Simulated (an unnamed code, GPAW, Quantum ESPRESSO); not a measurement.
# Monolayer MgTi2S4: surface electronic structure, part 3 of 6

Aim: the bands that angle-resolved photoemission would see on monolayer MgTi2S4, and the vacuum level.

unnamed code, Quantum ESPRESSO 7.5 and GPAW 26.7.0; DFT, PBEsol, plane-wave PAW, default files, scalar-relativistic (the session's first sound run).

So far, work function, upper face (eV): step 3 (relaxing the atoms) 5.78; step 4 (bands by layer) 5.78.

## 5. Quantum ESPRESSO: self-consistent run

This step: DFT, PBEsol, plane waves, ultrasoft GBRV pseudopotentials, scalar-relativistic (Quantum ESPRESSO 7.5).

The main run's cell is run in Quantum ESPRESSO, with other potentials, to see which digits hang on the program.

Contents of scf.in:

```
&control
  calculation = 'scf'
  prefix = 'pes'
  outdir = './tmp'
  pseudo_dir = './pp'
  tprnfor = .true.
/
&system
  ibrav = 0
  nat = 7
  ntyp = 3
  ecutwfc = 40.0
  ecutrho = 200.0
  occupations = 'smearing'
  nbnd = 37
  smearing = 'fd'
  degauss = 0.00367
/
&electrons
  conv_thr = 7e-09
  mixing_beta = 0.3
  electron_maxstep = 120
  mixing_mode = 'local-TF'
/
ATOMIC_SPECIES
S 32.0600 s_pbesol_v1.4.uspp.F.UPF
Ti 47.8670 ti_pbesol_v1.4.uspp.F.UPF
Mg 24.3050 mg_pbesol_v1.4.uspp.F.UPF
CELL_PARAMETERS angstrom
 3.428046753 -0.000000000 0.000000000
 -1.714023376 2.968775573 0.000000000
 0.000000000 0.000000000 24.330888674
ATOMIC_POSITIONS crystal
S 0.666666667 0.333333333 0.686033604
Ti 0.333333333 0.666666667 0.630161378
S 0.666666667 0.333333333 0.564178501
Mg -0.000000000 -0.000000000 0.500000000
S 0.333333333 0.666666667 0.435821499
Ti 0.666666667 0.333333333 0.369838622
S 0.333333333 0.666666667 0.313966396
K_POINTS automatic
12 12 1 0 0 0
```

On the command line:

```sh
$ OMP_NUM_THREADS=1 mpirun -n 8 pw.x -nk 8 -in scf.in > scf.out
```

What it wrote:

```text
Program PWSCF v.7.5 starts

     This program is part of the open-source Quantum ESPRESSO suite
     for quantum simulation of materials; please cite
         "P. Giannozzi et al., J. Phys.:Condens. Matter 21 395502 (2009);
         "P. Giannozzi et al., J. Phys.:Condens. Matter 29 465901 (2017);
         "P. Giannozzi et al., J. Chem. Phys. 152 154105 (2020);
          URL
     in publications or presentations arising from this work. More details at

     Parallel version (MPI & OpenMP), running on       8 processor cores
     Number of MPI processes:                 8
     Threads/MPI process:                     1

     MPI processes distributed on     1 nodes
     8613 MiB available memory on the printing compute node when the environment starts

     Current dimensions of program PWSCF are:
     Max number of different atomic species (ntypx) = 10
     Max number of k-points (npk) =  40000
     Max angular momentum in pseudopotentials (lmaxx) =  4
     Message from routine setup:
     using ibrav=0 with symmetry is DISCOURAGED, use correct ibrav instead

     K-points division:     npool     =       8
     Subspace diagonalization in iterative solution of the eigenvalue problem:
     a serial algorithm will be used

     G-vector sticks info
     --------------------
     sticks:   dense  smooth     PW     G-vecs:    dense   smooth      PW
     Sum         583     463    139                80013    56999    9505

     Using Slab Decomposition

     bravais-lattice index     =            0
     lattice parameter (alat)  =       6.4781  a.u.
     unit-cell volume          =    1671.0086 (a.u.)^3
     number of atoms/cell      =            7
     number of atomic types    =            3
     number of electrons       =        58.00
     number of Kohn-Sham states=           37
     kinetic-energy cutoff     =      40.0000  Ry
     charge density cutoff     =     200.0000  Ry
     scf convergence threshold =      7.0E-09
     mixing beta               =       0.3000
     number of iterations used =            8  local-TF  mixing
     Exchange-correlation= SLA  PW   PSX  PSC
                           (   1   4  10   8   0   0   0)

     celldm(1)=   6.478070  celldm(2)=   0.000000  celldm(3)=   0.000000
     celldm(4)=   0.000000  celldm(5)=   0.000000  celldm(6)=   0.000000

     crystal axes: (cart. coord. in units of alat)
               a(1) = (   1.000000  -0.000000   0.000000 )
               a(2) = (  -0.500000   0.866025   0.000000 )
               a(3) = (   0.000000   0.000000   7.097595 )

     reciprocal axes: (cart. coord. in units 2 pi/alat)
               b(1) = (  1.000000  0.577350 -0.000000 )
               b(2) = (  0.000000  1.154701 -0.000000 )
               b(3) = ( -0.000000 -0.000000  0.140893 )

     PseudoPot. # 1 for S  read from file:
     ./pp/s_pbesol_v1.4.uspp.F.UPF
     Pseudo is Ultrasoft + core correction, Zval =  6.0
     Generated by new atomic code, or converted to UPF format
     Using radial grid of  907 points,  6 beta functions with:
                l(1) =   0
                l(2) =   0
                l(3) =   1
                l(4) =   1
                l(5) =   2
                l(6) =   2
     Q(r) pseudized with  8 coefficients,  rinner =    1.300   1.300   1.300
                                                       1.300   1.300

     PseudoPot. # 2 for Ti read from file:
     ./pp/ti_pbesol_v1.4.uspp.F.UPF
     Pseudo is Ultrasoft + core correction, Zval = 12.0
     Generated by new atomic code, or converted to UPF format
     Using radial grid of  851 points,  6 beta functions with:
                l(1) =   0
                l(2) =   0
                l(3) =   1
                l(4) =   1
                l(5) =   2
                l(6) =   2
     Q(r) pseudized with  6 coefficients,  rinner =    1.000   1.000   1.000
                                                       1.000   1.000

     PseudoPot. # 3 for Mg read from file:
     ./pp/mg_pbesol_v1.4.uspp.F.UPF
     Pseudo is Ultrasoft, Zval = 10.0
     Generated by new atomic code, or converted to UPF format
     Using radial grid of  821 points,  7 beta functions with:
                l(1) =   0
                l(2) =   0
                l(3) =   0
                l(4) =   1
                l(5) =   1
                l(6) =   2
                l(7) =   2
     Q(r) pseudized with  8 coefficients,  rinner =    1.200   1.200   1.200
                                                       1.200   1.200

     atomic species   valence    mass     pseudopotential
     S                 6.00    32.06000     S ( 1.00)
     Ti               12.00    47.86700     Ti( 1.00)
     Mg               10.00    24.30500     Mg( 1.00)

     12 Sym. Ops., with inversion, found

   Cartesian axes

     site n.     atom                  positions (alat units)
         1        S      tau(   1) = (   0.5000000   0.2886751   4.8691889  )
         2        Ti     tau(   2) = (  -0.0000000   0.5773503   4.4726305  )
         3        S      tau(   3) = (   0.5000000   0.2886751   4.0043107  )
         4        Mg     tau(   4) = (   0.0000000   0.0000000   3.5487977  )
         5        S      tau(   5) = (  -0.0000000   0.5773503   3.0932846  )
         6        Ti     tau(   6) = (   0.5000000   0.2886751   2.6249649  )
         7        S      tau(   7) = (  -0.0000000   0.5773503   2.2284064  )

     number of k points=    19  Fermi-Dirac smearing, width (Ry)=  0.0037
                       cart. coord. in units 2pi/alat
        k(    1) = (   0.0000000   0.0000000   0.0000000), wk =   0.0138889
        k(    2) = (   0.0000000   0.0962250   0.0000000), wk =   0.0833333
        k(    3) = (   0.0000000   0.1924501   0.0000000), wk =   0.0833333
        k(    4) = (   0.0000000   0.2886751   0.0000000), wk =   0.0833333
        k(    5) = (   0.0000000   0.3849002   0.0000000), wk =   0.0833333
        k(    6) = (   0.0000000   0.4811252   0.0000000), wk =   0.0833333
        k(    7) = (   0.0000000  -0.5773503   0.0000000), wk =   0.0416667
        k(    8) = (   0.0833333   0.1443376   0.0000000), wk =   0.0833333
        k(    9) = (   0.0833333   0.2405626   0.0000000), wk =   0.1666667
        k(   10) = (   0.0833333   0.3367877   0.0000000), wk =   0.1666667
        k(   11) = (   0.0833333   0.4330127   0.0000000), wk =   0.1666667
        k(   12) = (   0.0833333   0.5292377   0.0000000), wk =   0.1666667
        k(   13) = (   0.1666667   0.2886751   0.0000000), wk =   0.0833333
        k(   14) = (   0.1666667   0.3849002   0.0000000), wk =   0.1666667
[...]
negative rho (up, down):  5.367E-03 0.000E+00

     total energy              =    -460.13187152 Ry
     estimated scf accuracy    <       0.00000103 Ry

     iteration # 18     ecut=    40.00 Ry     beta= 0.30
     Davidson diagonalization with overlap
     ethr =  1.78E-09,  avg # of iterations =  2.6

     negative rho (up, down):  5.349E-03 0.000E+00

     total energy              =    -460.13187173 Ry
     estimated scf accuracy    <       0.00000020 Ry

     iteration # 19     ecut=    40.00 Ry     beta= 0.30
     Davidson diagonalization with overlap
     ethr =  3.45E-10,  avg # of iterations =  2.6

     negative rho (up, down):  5.331E-03 0.000E+00

     total energy              =    -460.13187174 Ry
     estimated scf accuracy    <       0.00000007 Ry

     iteration # 20     ecut=    40.00 Ry     beta= 0.30
     Davidson diagonalization with overlap
     ethr =  1.29E-10,  avg # of iterations =  2.1

     negative rho (up, down):  5.322E-03 0.000E+00

     total energy              =    -460.13187176 Ry
     estimated scf accuracy    <       0.00000001 Ry

     iteration # 21     ecut=    40.00 Ry     beta= 0.30
     Davidson diagonalization with overlap
     ethr =  1.75E-11,  avg # of iterations =  4.8

     negative rho (up, down):  5.323E-03 0.000E+00

     total energy              =    -460.13187177 Ry
     estimated scf accuracy    <       0.00000001 Ry

     iteration # 22     ecut=    40.00 Ry     beta= 0.30
     Davidson diagonalization with overlap
     ethr =  1.75E-11,  avg # of iterations =  1.5

     negative rho (up, down):  5.318E-03 0.000E+00

     End of self-consistent calculation

          k = 0.0000 0.0000 0.0000 (  7245 PWs)   bands (ev):

   -74.6137 -55.4354 -55.4354 -41.5810 -41.5748 -41.5748 -31.8406 -31.8405
   -31.7410 -31.7410 -31.7410 -31.7410 -13.4925 -12.9246 -11.2769 -11.1490
    -5.2567  -3.6850  -1.3109  -1.1959  -1.1959  -1.0744  -1.0744  -0.2155
    -0.2155  -0.1316  -0.1316  -0.0609   2.6416   2.6581   2.9136   2.9136
     2.9967   2.9967   4.3449   4.3455   4.3782

          k = 0.0000 0.0962 0.0000 (  7213 PWs)   bands (ev):

   -74.6136 -55.4346 -55.4346 -41.5809 -41.5757 -41.5750 -31.8388 -31.8388
   -31.7497 -31.7497 -31.7429 -31.7429 -13.4190 -12.8602 -11.2245 -11.1036
    -5.1909  -3.6217  -1.5515  -1.3918  -1.2985  -1.2222  -1.0704  -0.5021
    -0.2956  -0.2809  -0.2255  -0.0053   2.5141   2.5873   2.8759   2.9393
     2.9935   3.0685   4.2232   4.2441   4.3636

          k = 0.0000 0.1925 0.0000 (  7189 PWs)   bands (ev):

   -74.6135 -55.4324 -55.4324 -41.5805 -41.5779 -41.5756 -31.8342 -31.8341
   -31.7735 -31.7735 -31.7483 -31.7483 -13.2076 -12.6784 -11.0767 -10.9747
    -5.0105  -3.4534  -2.4038  -2.1429  -1.3794  -1.3327  -1.1010  -1.0474
    -0.5586  -0.4350  -0.4092  -0.0490   2.2268   2.3065   2.7575   2.9749
     3.1038   3.1812   4.0927   4.0956   4.4249

          k = 0.0000 0.2887 0.0000 (  7177 PWs)   bands (ev):

   -74.6133 -55.4295 -55.4295 -41.5810 -41.5800 -41.5763 -31.8279 -31.8279
   -31.8056 -31.8056 -31.7557 -31.7557 -12.8871 -12.4149 -10.8618 -10.7863
    -4.7838  -3.4241  -3.2467  -2.9763  -1.7755  -1.6568  -1.5444  -1.2478
    -0.6167  -0.5070  -0.5062  -0.1424   1.8415   1.8973   2.7540   3.0140
     3.2409   3.2699   4.0897   4.1303   4.5139

          k = 0.0000 0.3849 0.0000 (  7133 PWs)   bands (ev):

[...]
3.2949   3.4184   4.0554   4.2772   4.5368

          k = 0.0000 0.4811 0.0000 (  7112 PWs)   bands (ev):

[...]
3.3662   3.5085   3.8562   4.4118   4.4824

          k = 0.0000-0.5774 0.0000 (  7078 PWs)   bands (ev):

[...]
3.4285   3.4317   3.6576   4.3171   4.4387

          k = 0.0833 0.1443 0.0000 (  7181 PWs)   bands (ev):

[...]
3.0559   3.1522   4.1049   4.1065   4.4116

          k = 0.0833 0.2406 0.0000 (  7175 PWs)   bands (ev):

[...]
3.1238   3.2997   4.0532   4.0592   4.5111

          k = 0.0833 0.3368 0.0000 (  7160 PWs)   bands (ev):

[...]
3.2228   3.4273   4.0916   4.1431   4.5198

          k = 0.0833 0.4330 0.0000 (  7121 PWs)   bands (ev):

[...]
3.3795   3.4703   4.0169   4.3156   4.3773

          k = 0.0833 0.5292 0.0000 (  7090 PWs)   bands (ev):

[...]
3.3797   3.6268   3.7252   4.2028   4.4819

          k = 0.1667 0.2887 0.0000 (  7173 PWs)   bands (ev):

[...]
3.1635   3.4554   4.0674   4.0757   4.5375

          k = 0.1667 0.3849 0.0000 (  7133 PWs)   bands (ev):

[...]
3.3387   3.4744   4.1486   4.2018   4.3324

          k = 0.1667 0.4811 0.0000 (  7114 PWs)   bands (ev):

[...]
3.3286   3.6155   3.9746   4.2239   4.3723

          k = 0.1667 0.5774 0.0000 (  7108 PWs)   bands (ev):

[...]
3.2868   3.5798   4.0619   4.1118   4.4199

          k = 0.2500 0.4330 0.0000 (  7103 PWs)   bands (ev):

[...]
3.3195   3.6007   4.0227   4.3383   4.3435

          k = 0.2500 0.5292 0.0000 (  7118 PWs)   bands (ev):

   -74.6129 -55.4225 -55.4225 -41.5850 -41.5815 -41.5788 -31.8486 -31.8485
   -31.8126 -31.8126 -31.8062 -31.8062 -11.8743 -11.7672 -10.2782 -10.2694
    -4.8089  -4.4540  -3.7888  -3.5136  -3.0056  -2.8935  -2.4940  -2.3598
    -1.4470  -1.4302  -0.2157  -0.1788   1.6819   1.8836   2.9222   3.0469
     3.2093   3.7296   3.9560   4.2538   4.5550

          k = 0.3333 0.5774 0.0000 (  7134 PWs)   bands (ev):

   -74.6129 -55.4221 -55.4221 -41.5835 -41.5835 -41.5788 -31.8410 -31.8410
   -31.8191 -31.8191 -31.8117 -31.8117 -11.7683 -11.7683 -10.2394 -10.2394
    -4.5822  -4.1799  -4.1799  -3.9023  -2.9271  -2.9271  -2.4701  -2.4662
    -1.5905  -1.5904  -0.1953  -0.1953   1.7452   2.0264   2.8731   2.8731
     3.1619   3.9013   3.9013   4.1026   4.7987

     the Fermi energy is     1.6907 ev

!    total energy              =    -460.13187176 Ry
     estimated scf accuracy    <          4.2E-09 Ry
     smearing contrib. (-TS)   =      -0.00461692 Ry
     internal energy E=F+TS    =    -460.12725484 Ry

     The total energy is F=E-TS. E is the sum of the following terms:
     one-electron contribution =   -3088.97275559 Ry
     hartree contribution      =    1545.38660698 Ry
     xc contribution           =     -86.12489832 Ry
     ewald contribution        =    1169.58379209 Ry

     convergence has been achieved in  22 iterations

     negative rho (up, down):  5.318E-03 0.000E+00

     Forces acting on atoms (cartesian axes, Ry/au):

     atom    1 type  1   force =     0.00000000    0.00000000    0.00375493
     atom    2 type  2   force =     0.00000000    0.00000000    0.00392330
     atom    3 type  1   force =     0.00000000    0.00000000    0.00021429
     atom    4 type  3   force =     0.00000000    0.00000000    0.00000000
     atom    5 type  1   force =     0.00000000    0.00000000   -0.00021429
     atom    6 type  2   force =    -0.00000000   -0.00000000   -0.00392330
     atom    7 type  1   force =    -0.00000000   -0.00000000   -0.00375493

     Total force =     0.007686     Total SCF correction =     0.000308

     XML data file, charge density, pseudopotentials, collected wavefunctions

     Called by init_run:

     Called by electrons:

     Called by c_bands:

     Called by *egterg:

     Called by h_psi:

     General routines

     Parallel routines

=------------------------------------------------------------------------------=
   JOB DONE.
=------------------------------------------------------------------------------=
```

This step gave:

```
free energy  : -6260.4130 eV
Fermi energy : 1.691 eV
```

## 6. Quantum ESPRESSO: planar potential

pp.x writes the bare plus Hartree potential and average.x takes its planar mean, whose flat part in the vacuum is the vacuum level.

Contents of pp.in:

```
&inputpp
  prefix = 'pes'
  outdir = './tmp'
  filplot = 'v.dat'
  plot_num = 11
/
```

Contents of average.in:

```
1
v.dat
1.0
400
3
3.779
```

On the command line:

```sh
$ OMP_NUM_THREADS=1 pp.x -in pp.in > pp.out
$ OMP_NUM_THREADS=1 average.x < average.in > average.out
```

What it wrote:

```text
[banner, memory and clock lines left out]
Program POST-PROC v.7.5 starts

          URL

     ./tmp/pes.save/

     IMPORTANT: XC functional enforced from input :
     Exchange-correlation= PBESOL
                           (   1   4  10   8   0   0   0)
     Any further DFT definition will be discarded
     Please, verify this is what you really want

     G-vector sticks info

     Check: negative core charge=   -0.000002

     negative rho (up, down):  5.318E-03 0.000E+00

     Calling punch_plot, plot_num =  11
     Writing data to file  v.dat
     Message from routine chdens:
     namelist plot not found or invalid, exiting
```

This step gave:

* work function, upper face: 5.780 eV
* work function, lower face: 5.780 eV

The planar mean, electrostatic potential oscillates, so the rows of the table below give means over windows of 1.58 Å about each position, cut where the curve ends. Its maxima inside the range that stand out by 2 % of the span (Å: eV): 8.3: -6.36, 9.9: -4.11, 11.4: -3.60, 12.9: -3.60, 14.5: -4.11, 16.1: -6.36. Its minima: 7.7: -11.4, 9.0: -14.3, 10.6: -12.5, 12.2: -9.86, 13.7: -12.5, 15.3: -14.3, 16.7: -11.4.

From the Fermi level. Table of planar mean, electrostatic potential by z; means over each step:

```csv
z (Å),"planar mean, electrostatic potential (eV)"
0.79,5.78
2.37,5.78
3.95,5.78
5.53,5.65
7.11,-3.04
8.69,-10.3
10.27,-8.32
11.85,-6.64
13.43,-8.01
15.01,-9.35
16.59,-7.51
18.17,4.78
19.75,5.77
21.33,5.78
22.91,5.78
```

(Continued in part 4 of 6.)

[Logs are printed without paths, hosts, clocks, repeated set-up lines and the standing remarks that a program may print on its own settings, such as how far it seeks lower states.]

[Hosts, paths, dates, database ids (printed as entryN), source tags and the programs' standing remarks are cut or masked in the printed files.]

[Maps of the electrostatic potential energy from the unnamed code leave out the sawtooth potential of an applied field or a dipole correction, so their vacuum need not be flat; work functions include it.]
